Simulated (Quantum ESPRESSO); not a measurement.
# PbSe (Clausthalite): functionals and potentials for phonons, part 2 of 4

Aim: how far do the phonons of PbSe (Clausthalite) hang on the functional and the potentials?

Quantum ESPRESSO 7.5; DFT LDA, scalar-relativistic, plane waves, GBRV ultrasoft pseudopotentials.

So far. Step 2 (A probe with smearing): A gap of 0.19 eV on this mesh is too small to trust, so smearing is kept; the start stands at -2.3 GPa. Step 4 (Ground state): The cell stands at 0.004 GPa, close enough for phonons.

## 5. Linear response at Γ

At q = 0 one unit cell holds all displacements; symmetry groups them into irreducible representations that are solved one by one. With smeared occupations no response to a homogeneous field can be asked.

File ph.in:

```
phonons
&INPUTPH
  prefix       = 'x'
  outdir       = './tmp'
  fildyn       = 'g.dyn'
  tr2_ph       = 1.0d-18
  alpha_mix(1) = 0.4
  nmix_ph      = 8
/
0.000000000000 0.000000000000 0.000000000000
```

Command:

```
$ OMP_NUM_THREADS=1 mpirun -n 4 ph.x -nk 4 -in ph.in > ph.out
```

The log of the run:

```text
[banners, grids, parts of the stress and lines that vanish by symmetry left out]
[banner, memory and clock lines left out]
Program PHONON v.7.5

     ./tmp/x.save/

     IMPORTANT: XC functional enforced from input :
     Exchange-correlation= PZ
                           (   1   1   0   0   0   0   0)
     Any further DFT definition will be discarded
     Please, verify this is what you really want

     G-vector sticks info

     Check: negative core charge=   -0.000003

     negative rho (up, down):  1.643E-02 0.000E+00
     Reading collected, re-writing distributed wavefunctions in ./tmp/

     Number and degeneracy of irreps per q-point
       N         xq(1)         xq(2)         xq(3)   N irreps
       1   0.000000000   0.000000000   0.000000000       2
        3   3

     Calculation of q =    0.0000000   0.0000000   0.0000000

     phonons

     bravais-lattice index     =            0
     lattice parameter (alat)  =       8.0648  a.u.
     unit-cell volume          =     370.9074 (a.u.)^3
     number of atoms/cell      =            2
     number of atomic types    =            2
     kinetic-energy cut-off    =      40.0000  Ry
     charge density cut-off    =     240.0000  Ry
     convergence threshold     =      1.0E-18
     beta                      =       0.4000
     number of iterations used =            8
     Exchange-correlation= PZ
                           (   1   1   0   0   0   0   0)

     celldm(1)=    8.06480  celldm(2)=    0.00000  celldm(3)=    0.00000
     celldm(4)=    0.00000  celldm(5)=    0.00000  celldm(6)=    0.00000

     crystal axes: (cart. coord. in units of alat)
               a(1) = (  0.0000  0.7071  0.7071 )
               a(2) = (  0.7071  0.0000  0.7071 )
               a(3) = (  0.7071  0.7071  0.0000 )

     reciprocal axes: (cart. coord. in units 2 pi/alat)
               b(1) = ( -0.7071  0.7071  0.7071 )
               b(2) = (  0.7071 -0.7071  0.7071 )
               b(3) = (  0.7071  0.7071 -0.7071 )

     Atoms inside the unit cell:

     Cartesian axes

     site n.  atom      mass           positions (alat units)
        1  Pb    207.2000   tau(    1) = (    0.00000    0.00000    0.00000  )
        2  Se     78.9710   tau(    2) = (    0.70711    0.70711    0.70711  )

     Computing dynamical matrix for
                    q = (   0.0000000   0.0000000   0.0000000 )

     49 Sym.Ops. (with q -> -q+G )

     G cutoff =  395.4017  (  23289 G-vectors)     FFT grid: ( 40, 40, 40)
     G cutoff =  263.6011  (  12627 G-vectors)  smooth grid: ( 36, 36, 36)

     number of k points=    29  Gaussian smearing, width (Ry)=  0.0020
                       cart. coord. in units 2pi/alat
        k(    1) = (   0.0000000   0.0000000   0.0000000), wk =   0.0039062
        k(    2) = (   0.0883883   0.0883883  -0.0883883), wk =   0.0312500
        k(    3) = (   0.1767767   0.1767767  -0.1767767), wk =   0.0312500
        [... further k-points left out ...]

     PseudoPot. # 1 for Pb read from file:
     ./pseudo/Pb.upf
     Pseudo is Ultrasoft + core correction, Zval = 14.0
     Using radial grid of  899 points,  6 beta functions with:
                l(1) =   0
                l(2) =   0
                l(3) =   1
                l(4) =   1
                l(5) =   2
                l(6) =   2
     Q(r) pseudized with  6 coefficients,  rinner =    1.000   1.000   1.000
                                                       1.000   1.000

     PseudoPot. # 2 for Se read from file:
     ./pseudo/Se.upf
     Pseudo is Ultrasoft + core correction, Zval =  6.0
     Using radial grid of  877 points,  6 beta functions with:
                l(1) =   0
                l(2) =   0
                l(3) =   1
                l(4) =   1
                l(5) =   2
                l(6) =   2
     Q(r) pseudized with  8 coefficients,  rinner =    1.300   1.300   1.300
                                                       1.300   1.300

     Mode symmetry, O_h (m-3m)  point group:

     Atomic displacements:
     There are    2 irreducible representations

     Representation     1      3 modes -  To be done

     Representation     2      3 modes -  To be done

     Alpha used in Ewald sum =   2.3000

     negative rho (up, down):  1.643E-02 0.000E+00

     Representation #   1 modes #   1   2   3

     Self-consistent Calculation
      iter #   1   av.it.:   4.8
      thresh= 1.000E-02 alpha_mix =  0.400 |ddv_scf|^2 =  1.058E-07
      iter #   2   av.it.:  13.7
      thresh= 3.253E-05 alpha_mix =  0.400 |ddv_scf|^2 =  1.251E-08
      iter #   3   av.it.:  14.1
      thresh= 1.118E-05 alpha_mix =  0.400 |ddv_scf|^2 =  1.821E-09
      iter #   4   av.it.:  15.2
      thresh= 4.267E-06 alpha_mix =  0.400 |ddv_scf|^2 =  3.578E-11
      iter #   5   av.it.:  15.4
      thresh= 5.982E-07 alpha_mix =  0.400 |ddv_scf|^2 =  1.131E-12
      iter #   6   av.it.:  16.0
      thresh= 1.064E-07 alpha_mix =  0.400 |ddv_scf|^2 =  1.073E-14
      iter #   7   av.it.:  16.4
      thresh= 1.036E-08 alpha_mix =  0.400 |ddv_scf|^2 =  1.018E-15
      iter #   8   av.it.:  16.4
      thresh= 3.190E-09 alpha_mix =  0.400 |ddv_scf|^2 =  4.591E-18
      iter #   9   av.it.:  16.0
      thresh= 2.143E-10 alpha_mix =  0.400 |ddv_scf|^2 =  3.473E-19

     End of self-consistent calculation

     Convergence has been achieved

     Representation #   2 modes #   4   5   6

     Self-consistent Calculation
      iter #   1   av.it.:   7.8
      thresh= 1.000E-02 alpha_mix =  0.400 |ddv_scf|^2 =  2.428E-06
      iter #   2   av.it.:  14.4
      thresh= 1.558E-04 alpha_mix =  0.400 |ddv_scf|^2 =  2.582E-08
      iter #   3   av.it.:  16.6
      thresh= 1.607E-05 alpha_mix =  0.400 |ddv_scf|^2 =  2.891E-09
      iter #   4   av.it.:  16.9
      thresh= 5.377E-06 alpha_mix =  0.400 |ddv_scf|^2 =  1.899E-10
      iter #   5   av.it.:  17.0
      thresh= 1.378E-06 alpha_mix =  0.400 |ddv_scf|^2 =  2.841E-12
      iter #   6   av.it.:  16.1
      thresh= 1.686E-07 alpha_mix =  0.400 |ddv_scf|^2 =  5.383E-14
      iter #   7   av.it.:  16.0
      thresh= 2.320E-08 alpha_mix =  0.400 |ddv_scf|^2 =  1.916E-15
      iter #   8   av.it.:  16.5
      thresh= 4.377E-09 alpha_mix =  0.400 |ddv_scf|^2 =  4.703E-18
      iter #   9   av.it.:  15.5
      thresh= 2.169E-10 alpha_mix =  0.400 |ddv_scf|^2 =  1.342E-18
      iter #  10   av.it.:  16.4
      thresh= 1.159E-10 alpha_mix =  0.400 |ddv_scf|^2 =  2.664E-21

     End of self-consistent calculation

     Convergence has been achieved

     Number of q in the star =    1
     List of q in the star:
          1   0.000000000   0.000000000   0.000000000

     Diagonalizing the dynamical matrix

     q = (    0.000000000   0.000000000   0.000000000 )

 **************************************************************************
     freq (    1) =      -1.332286 [THz] =     -44.440290 [cm-1]
     freq (    2) =      -1.332286 [THz] =     -44.440290 [cm-1]
     freq (    3) =      -1.332286 [THz] =     -44.440290 [cm-1]
     freq (    4) =      -0.132595 [THz] =      -4.422879 [cm-1]
     freq (    5) =      -0.132595 [THz] =      -4.422879 [cm-1]
     freq (    6) =      -0.132595 [THz] =      -4.422879 [cm-1]
 **************************************************************************

     Mode symmetry, O_h (m-3m)  point group:

     freq (   1-   3) =        -44.4  [cm-1]   --> T_1u G_15  G_4- I
     freq (   4-   6) =         -4.4  [cm-1]   --> T_1u G_15  G_4- I
```

Elapsed: 98 s, on 4 MPI ranks of Intel Xeon at 2.70GHz, shared host; 6.5 min of CPU time.

Read from the output:

```yaml
largest_acoustic_frequency_at_the_zone_centre_before_the_sum_rule: -4.42 cm⁻¹
highest_optical_zone_centre_mode_no_lo_to_term: -44.44 cm⁻¹
lowest_optical_zone_centre_mode: -44.44 cm⁻¹
```

The acoustic modes at Γ come out as far as 4.4 cm⁻¹ from zero, where they should vanish, a small numerical error. The lowest optical mode is imaginary, 44i cm⁻¹, an instability at this level and on this k mesh.

## 6. Modes with the sum rule

A rigid shift of the crystal must cost nothing, but grids and finite bases break this; the acoustic sum rule is imposed before the matrix is diagonalised again.

File dynmat.in:

```
&INPUT
  fildyn = 'g.dyn'
  asr    = 'simple'
  fileig = 'dynmat.eig'
/
```

Command:

```
$ dynmat.x -in dynmat.in > dynmat.out
```

The log of the run:

```text
[banner, memory and clock lines left out]
Program DYNMAT v.7.5

     Reading Dynamical Matrix from file g.dyn
     ...Force constants read
     ...epsilon and Z* not read (not found on file)
     A direction for q was not specified:TO-LO splitting will be absent

     Polarizability (A^3 units)
     multiply by 1.000000 for Clausius-Mossotti correction
         0.000000    0.000000    0.000000
         0.000000    0.000000    0.000000
         0.000000    0.000000    0.000000

     IR activities are in (D/A)^2/amu units

# mode   [cm-1]    [THz]      IR
    1    -43.96   -1.3179    0.0000
    2    -43.96   -1.3179    0.0000
    3    -43.96   -1.3179    0.0000
    4     -0.00   -0.0000    0.0000
    5     -0.00   -0.0000    0.0000
    6      0.00    0.0000    0.0000
```

Run time: 0.76 s. Hardware: 1 thread.

Read from the output:

```
highest optical zone-centre mode (no LO-TO term) : -43.96 cm⁻¹
lowest optical zone-centre mode                  : -43.96 cm⁻¹
```

Unit eigenvectors of the mass-weighted matrix after the sum rule; no LO-TO term. Modes at Γ, with each element's share of the kinetic energy (negative means imaginary):

```
mode  frequency (cm⁻¹)  Pb %  Se %
   1             -44.0    28    72
   2             -44.0    28    72
   3             -44.0    28    72
   4               0.0    72    28
   5               0.0    72    28
   6               0.0    72    28
```

Displacements in mode 2 (-44.0 cm⁻¹), the largest set to 1:
```
Pb1  0.00  0.00 -0.38
Se2  0.00  0.00  1.00
```

The rule also moves an optical mode by 0.5 cm⁻¹.

## 7. Relaxing the cell and atoms, PBE, GBRV ultrasoft

Each level has its own equilibrium cell, and frequencies belong to that cell.

The potential files change with the level, under the same file names as before.

This step: DFT PBE, scalar-relativistic, plane waves, GBRV ultrasoft pseudopotentials (Quantum ESPRESSO 7.5).

File relax.in:

```
&CONTROL
  calculation   = 'vc-relax'
  prefix        = 'x'
  outdir        = './tmp'
  pseudo_dir    = './pseudo'
  tprnfor       = .true.
  tstress       = .true.
  forc_conv_thr = 2.0d-05
  etot_conv_thr = 1.0d-07
  nstep         = 40
/
&SYSTEM
  ibrav       = 0
  nat         = 2
  ntyp        = 2
  ecutwfc     = 48
  ecutrho     = 288.0
  occupations = 'smearing'
  smearing    = 'gaussian'
  degauss     = 0.002
/
&ELECTRONS
  conv_thr         = 1.0d-11
  mixing_beta      = 0.7
  electron_maxstep = 100
/
&IONS
/
&CELL
  press_conv_thr = 0.2
/
ATOMIC_SPECIES
 Pb    207.2000  Pb.upf
 Se     78.9710  Se.upf
CELL_PARAMETERS angstrom
     0.000000000    3.017724824    3.017724824
     3.017724824    0.000000000    3.017724824
     3.017724824    3.017724824    0.000000000
ATOMIC_POSITIONS crystal
 Pb     0.000000000   0.000000000   0.000000000
 Se     0.500000000   0.500000000   0.500000000
K_POINTS automatic
 8 8 8 0 0 0
```

Command:

```
$ OMP_NUM_THREADS=1 mpirun -n 4 pw.x -nk 4 -in relax.in > relax.out
```

The log of the run:

```text
[banners, grids, parts of the stress and lines that vanish by symmetry left out]
[banner, memory and clock lines left out]
Program PWSCF v.7.5

[...]
kinetic-energy cutoff     =      48.0000  Ry
     charge density cutoff     =     288.0000  Ry
     scf convergence threshold =      1.0E-11
[...]
energy convergence thresh.=      1.0E-07
     force convergence thresh. =      2.0E-05
     press convergence thresh. =      2.0E-01
     Exchange-correlation= SLA  PW   PBE  PBE
                           (   1   4   3   4   0   0   0)
[...]
48 Sym. Ops., with inversion, found
[...]
number of k points=    29  Gaussian smearing, width (Ry)=  0.0020
[...]
c_bands:  1 eigenvalues not converged
[...]
End of self-consistent calculation
[...]
the Fermi energy is     8.9766 ev
[...]
press convergence thresh. =      2.0E-01
     Exchange-correlation= SLA  PW   PBE  PBE
                           (   1   4   3   4   0   0   0)
[...]
48 Sym. Ops., with inversion, found
[...]
number of k points=    29  Gaussian smearing, width (Ry)=  0.0020
[...]
c_bands:  1 eigenvalues not converged
[...]
c_bands:  1 eigenvalues not converged
[...]
End of self-consistent calculation
[...]
the Fermi energy is     7.6919 ev
!    total energy              =    -207.84298368 Ry
[...]
convergence has been achieved in  14 iterations
[...]
atom    1 type  1   force =     0.00000000    0.00000000   -0.00000000
     atom    2 type  2   force =    -0.00000000   -0.00000000    0.00000000
     Total force =     0.000000     Total SCF correction =     0.000000
[...]
total   stress  (Ry/bohr**3)                   (kbar)     P=        0.06
[...]
XML data file, charge density, pseudopotentials, collected wavefunctions
```

Run time: 59 s. Hardware: 4 MPI ranks.

Step by step:

| step | energy less that of the first step (eV) | largest force (eV/Å) | pressure (GPa) | volume (Å³) |
| --- | --- | --- | --- | --- |
| 1 | 0.0000 | 0.0000 | 4.91 | 54.96 |
| 2 | -0.0354 | 0.0000 | 3.30 | 56.35 |
| 3 | -0.0597 | 0.0000 | 1.73 | 57.90 |
| 4 | -0.0701 | 0.0000 | 0.16 | 59.71 |
| 5 | -0.0702 | 0.0000 | 0.01 | 59.90 |
| 6 | -0.0702 | 0.0000 | 0.00 | 59.91 |
| 7 | -0.0717 | 0.0000 | 0.01 | 59.91 |

```
conventional cell, symmetrised  before  after  change
                         a (Å)   6.035  6.212  +2.9 %
                         b (Å)   6.035  6.212  +2.9 %
                         c (Å)   6.035  6.212  +2.9 %
              volume (Å³/atom)   27.48  29.96  +9.0 %
```

The relaxed structure:

```cif
data_structure
_symmetry_space_group_name_H-M 'P 1'
_symmetry_Int_Tables_number 1
_cell_length_a 4.3922
_cell_length_b 4.3922
_cell_length_c 4.3922
_cell_angle_alpha 60.000
_cell_angle_beta 60.000
_cell_angle_gamma 60.000
_cell_volume 59.91
loop_
_atom_site_label
_atom_site_type_symbol
_atom_site_fract_x
_atom_site_fract_y
_atom_site_fract_z
_atom_site_occupancy
Pb1 Pb 0.00000 0.00000 0.00000 1
Se2 Se 0.50000 0.50000 0.50000 1
```

This step gave:

```yaml
volume_per_atom: 29.96 Å³
pressure: 0.006000 GPa
gap_on_the_k_mesh: 0.4314 eV
```

The volume changes by +9.0 % from the cell with which this run began.

## 8. Ground state, PBE, GBRV ultrasoft

File scf.in:

```
&CONTROL
  calculation = 'scf'
  prefix      = 'x'
  outdir      = './tmp'
  pseudo_dir  = './pseudo'
  tprnfor     = .true.
  tstress     = .true.
/
&SYSTEM
  ibrav       = 0
  nat         = 2
  ntyp        = 2
  ecutwfc     = 40.0
  ecutrho     = 240.0
  occupations = 'smearing'
  smearing    = 'gaussian'
  degauss     = 0.002
/
&ELECTRONS
  conv_thr         = 1.0d-12
  mixing_beta      = 0.7
  electron_maxstep = 100
/
ATOMIC_SPECIES
 Pb    207.2000  Pb.upf
 Se     78.9710  Se.upf
CELL_PARAMETERS angstrom
     0.000000000    3.105755088    3.105755088
     3.105755088    0.000000000    3.105755088
     3.105755088    3.105755088    0.000000000
ATOMIC_POSITIONS crystal
 Pb     0.000000000   0.000000000   0.000000000
 Se     0.500000000   0.500000000   0.500000000
K_POINTS automatic
 8 8 8 0 0 0
```

Command:

```
$ OMP_NUM_THREADS=1 mpirun -n 4 pw.x -nk 4 -in scf.in > scf.out
```

The log of the run:

```text
[banners, grids, parts of the stress and lines that vanish by symmetry left out]
[banner, memory and clock lines left out]
Program PWSCF v.7.5

[...]
kinetic-energy cutoff     =      40.0000  Ry
     charge density cutoff     =     240.0000  Ry
     scf convergence threshold =      1.0E-12
[...]
Exchange-correlation= SLA  PW   PBE  PBE
                           (   1   4   3   4   0   0   0)
[...]
48 Sym. Ops., with inversion, found
[...]
number of k points=    29  Gaussian smearing, width (Ry)=  0.0020
[...]
End of self-consistent calculation
[...]
the Fermi energy is     7.6887 ev
!    total energy              =    -207.84267135 Ry
[...]
convergence has been achieved in  12 iterations
[...]
atom    1 type  1   force =    -0.00000000   -0.00000000    0.00000000
     atom    2 type  2   force =     0.00000000    0.00000000    0.00000000
     Total force =     0.000000     Total SCF correction =     0.000000
[...]
total   stress  (Ry/bohr**3)                   (kbar)     P=        0.26
[...]
XML data file, charge density, pseudopotentials, collected wavefunctions
```

The job ended after 9.8 s (4 MPI ranks; 38 s of CPU time).

Read from the output:

```yaml
pressure: 0.02600 GPa
gap_on_the_k_mesh: 0.4315 eV
```

## 9. Self-consistent run for the response, PBE, GBRV ultrasoft

scf.in, as its differences from that of step 8:

```diff
@@ -14,5 +14,4 @@
   ecutrho     = 240.0
-  occupations = 'smearing'
-  smearing    = 'gaussian'
-  degauss     = 0.002
+  occupations = 'fixed'
+  nbnd        = 12
 /
```

The log of the run:

```text
[banners, grids, parts of the stress and lines that vanish by symmetry left out]
[banner, memory and clock lines left out]
Program PWSCF v.7.5

[...]
kinetic-energy cutoff     =      40.0000  Ry
     charge density cutoff     =     240.0000  Ry
     scf convergence threshold =      1.0E-12
[...]
Exchange-correlation= SLA  PW   PBE  PBE
                           (   1   4   3   4   0   0   0)
[...]
48 Sym. Ops., with inversion, found
[...]
number of k points=    29
[...]
End of self-consistent calculation
[...]
highest occupied, lowest unoccupied level (ev):     7.4939    7.9254
!    total energy              =    -207.84267135 Ry
[...]
convergence has been achieved in  12 iterations
[...]
atom    1 type  1   force =     0.00000000    0.00000000    0.00000000
     atom    2 type  2   force =    -0.00000000   -0.00000000    0.00000000
     Total force =     0.000000     Total SCF correction =     0.000000
[...]
total   stress  (Ry/bohr**3)                   (kbar)     P=        0.25
[...]
XML data file, charge density, pseudopotentials, collected wavefunctions
```

It took 11 s on 4 MPI ranks.

This step gave:

```yaml
pressure: 0.02500 GPa
```

## 10. Zone-centre response, PBE, GBRV ultrasoft

It starts from a fresh copy of the ground state of step 9.

File ph.in:

```
phonons
&INPUTPH
  prefix = 'x'
  outdir = './tmp'
  fildyn = 'g.dyn'
  tr2_ph = 1.0d-18
  epsil  = .true.
/
0.000000000000 0.000000000000 0.000000000000
```

Command:

```
$ OMP_NUM_THREADS=1 mpirun -n 4 ph.x -nk 4 -in ph.in > ph.out
```

The log of the run:

```text
[banners, grids, parts of the stress and lines that vanish by symmetry left out]
[banner, memory and clock lines left out]
Program PHONON v.7.5

[...]
Exchange-correlation= PBE
                           (   1   4   3   4   0   0   0)
[...]
kinetic-energy cut-off    =      40.0000  Ry
     charge density cut-off    =     240.0000  Ry
     convergence threshold     =      1.0E-18
[...]
Exchange-correlation= PBE
                           (   1   4   3   4   0   0   0)
[...]
q = (   0.0000000   0.0000000   0.0000000 )
     49 Sym.Ops. (with q -> -q+G )
     G cutoff =  418.8067  (  25509 G-vectors)     FFT grid: ( 45, 45, 45)
     G cutoff =  279.2045  (  13803 G-vectors)  smooth grid: ( 36, 36, 36)
     number of k points=    29
[...]
Mode symmetry, O_h (m-3m)  point group:
[...]
Dielectric constant
[...]
End of electric fields calculation
          Dielectric constant in cartesian axis
[...]
Ey  (        0.00000        4.51569        0.00000 )
      Ez  (        0.00000        0.00000        4.51569 )
           atom    2  Se    Mean Z*:       -4.48593
      Ex  (       -4.48593       -0.00000       -0.00000 )
      Ey  (       -0.00000       -4.48593       -0.00000 )
      Ez  (       -0.00000       -0.00000       -4.48593 )
          Effective charges Sum: Mean:        0.02977
[...]
Effective charges (d Force / dE) in cartesian axis with asr applied:
           atom    1  Pb    Mean Z*:        4.50081
[...]
atom    2  Se    Mean Z*:       -4.50081
[...]
q = (    0.000000000   0.000000000   0.000000000 )
[...]
freq (    1) =      -0.026804 [THz] =      -0.894075 [cm-1]
     freq (    2) =      -0.026804 [THz] =      -0.894075 [cm-1]
     freq (    3) =      -0.026804 [THz] =      -0.894075 [cm-1]
     freq (    4) =       0.774165 [THz] =      25.823365 [cm-1]
     freq (    5) =       0.774165 [THz] =      25.823365 [cm-1]
     freq (    6) =       0.774165 [THz] =      25.823365 [cm-1]
[...]
Mode symmetry, O_h (m-3m)  point group:
     freq (   1-   3) =         -0.9  [cm-1]   --> T_1u G_15  G_4- I
     freq (   4-   6) =         25.8  [cm-1]   --> T_1u G_15  G_4- I
```

Wall time 2.5 min (4 MPI ranks); 9.8 min of CPU time.

Read from the output:

* miss of the charge sum rule: 0.02976 e
* largest acoustic frequency at the zone centre before the sum rule: -0.89 cm⁻¹
* highest optical zone-centre mode (no LO-TO term): 25.82 cm⁻¹
* lowest optical zone-centre mode: 25.82 cm⁻¹
* mean high-frequency dielectric constant: 22.09
* largest Born charge in size (third of the trace): 4.516 e

Born charge (rows field, columns displacement), before the sum rule (e), principal values of the symmetric part by kind of site:

| atom | atoms with these values | low | middle | high | mean |
| --- | --- | --- | --- | --- | --- |
| Pb1 | 1 | 4.52 | 4.52 | 4.52 | 4.52 |
| Se2 | 1 | -4.49 | -4.49 | -4.49 | -4.49 |

In full for Pb1:

```
4.52 0.00 0.00
0.00 4.52 0.00
0.00 0.00 4.52
```

The acoustic modes at Γ come out as far as 0.9 cm⁻¹ from zero, where they should vanish, a small numerical error; the Born charges miss their sum rule by 0.030 e, which is fair.

[end of part 2 of 4]

[Host names and launcher messages were left out of these logs when they were recorded.]

[Logs are printed without paths, hosts, clocks, repeated set-up lines and the standing remarks that a program may print on its own settings, such as how far it seeks lower states.]

[Hosts, paths, dates, database ids (printed as entryN), source tags and the programs' standing remarks are cut or masked in the printed files.]
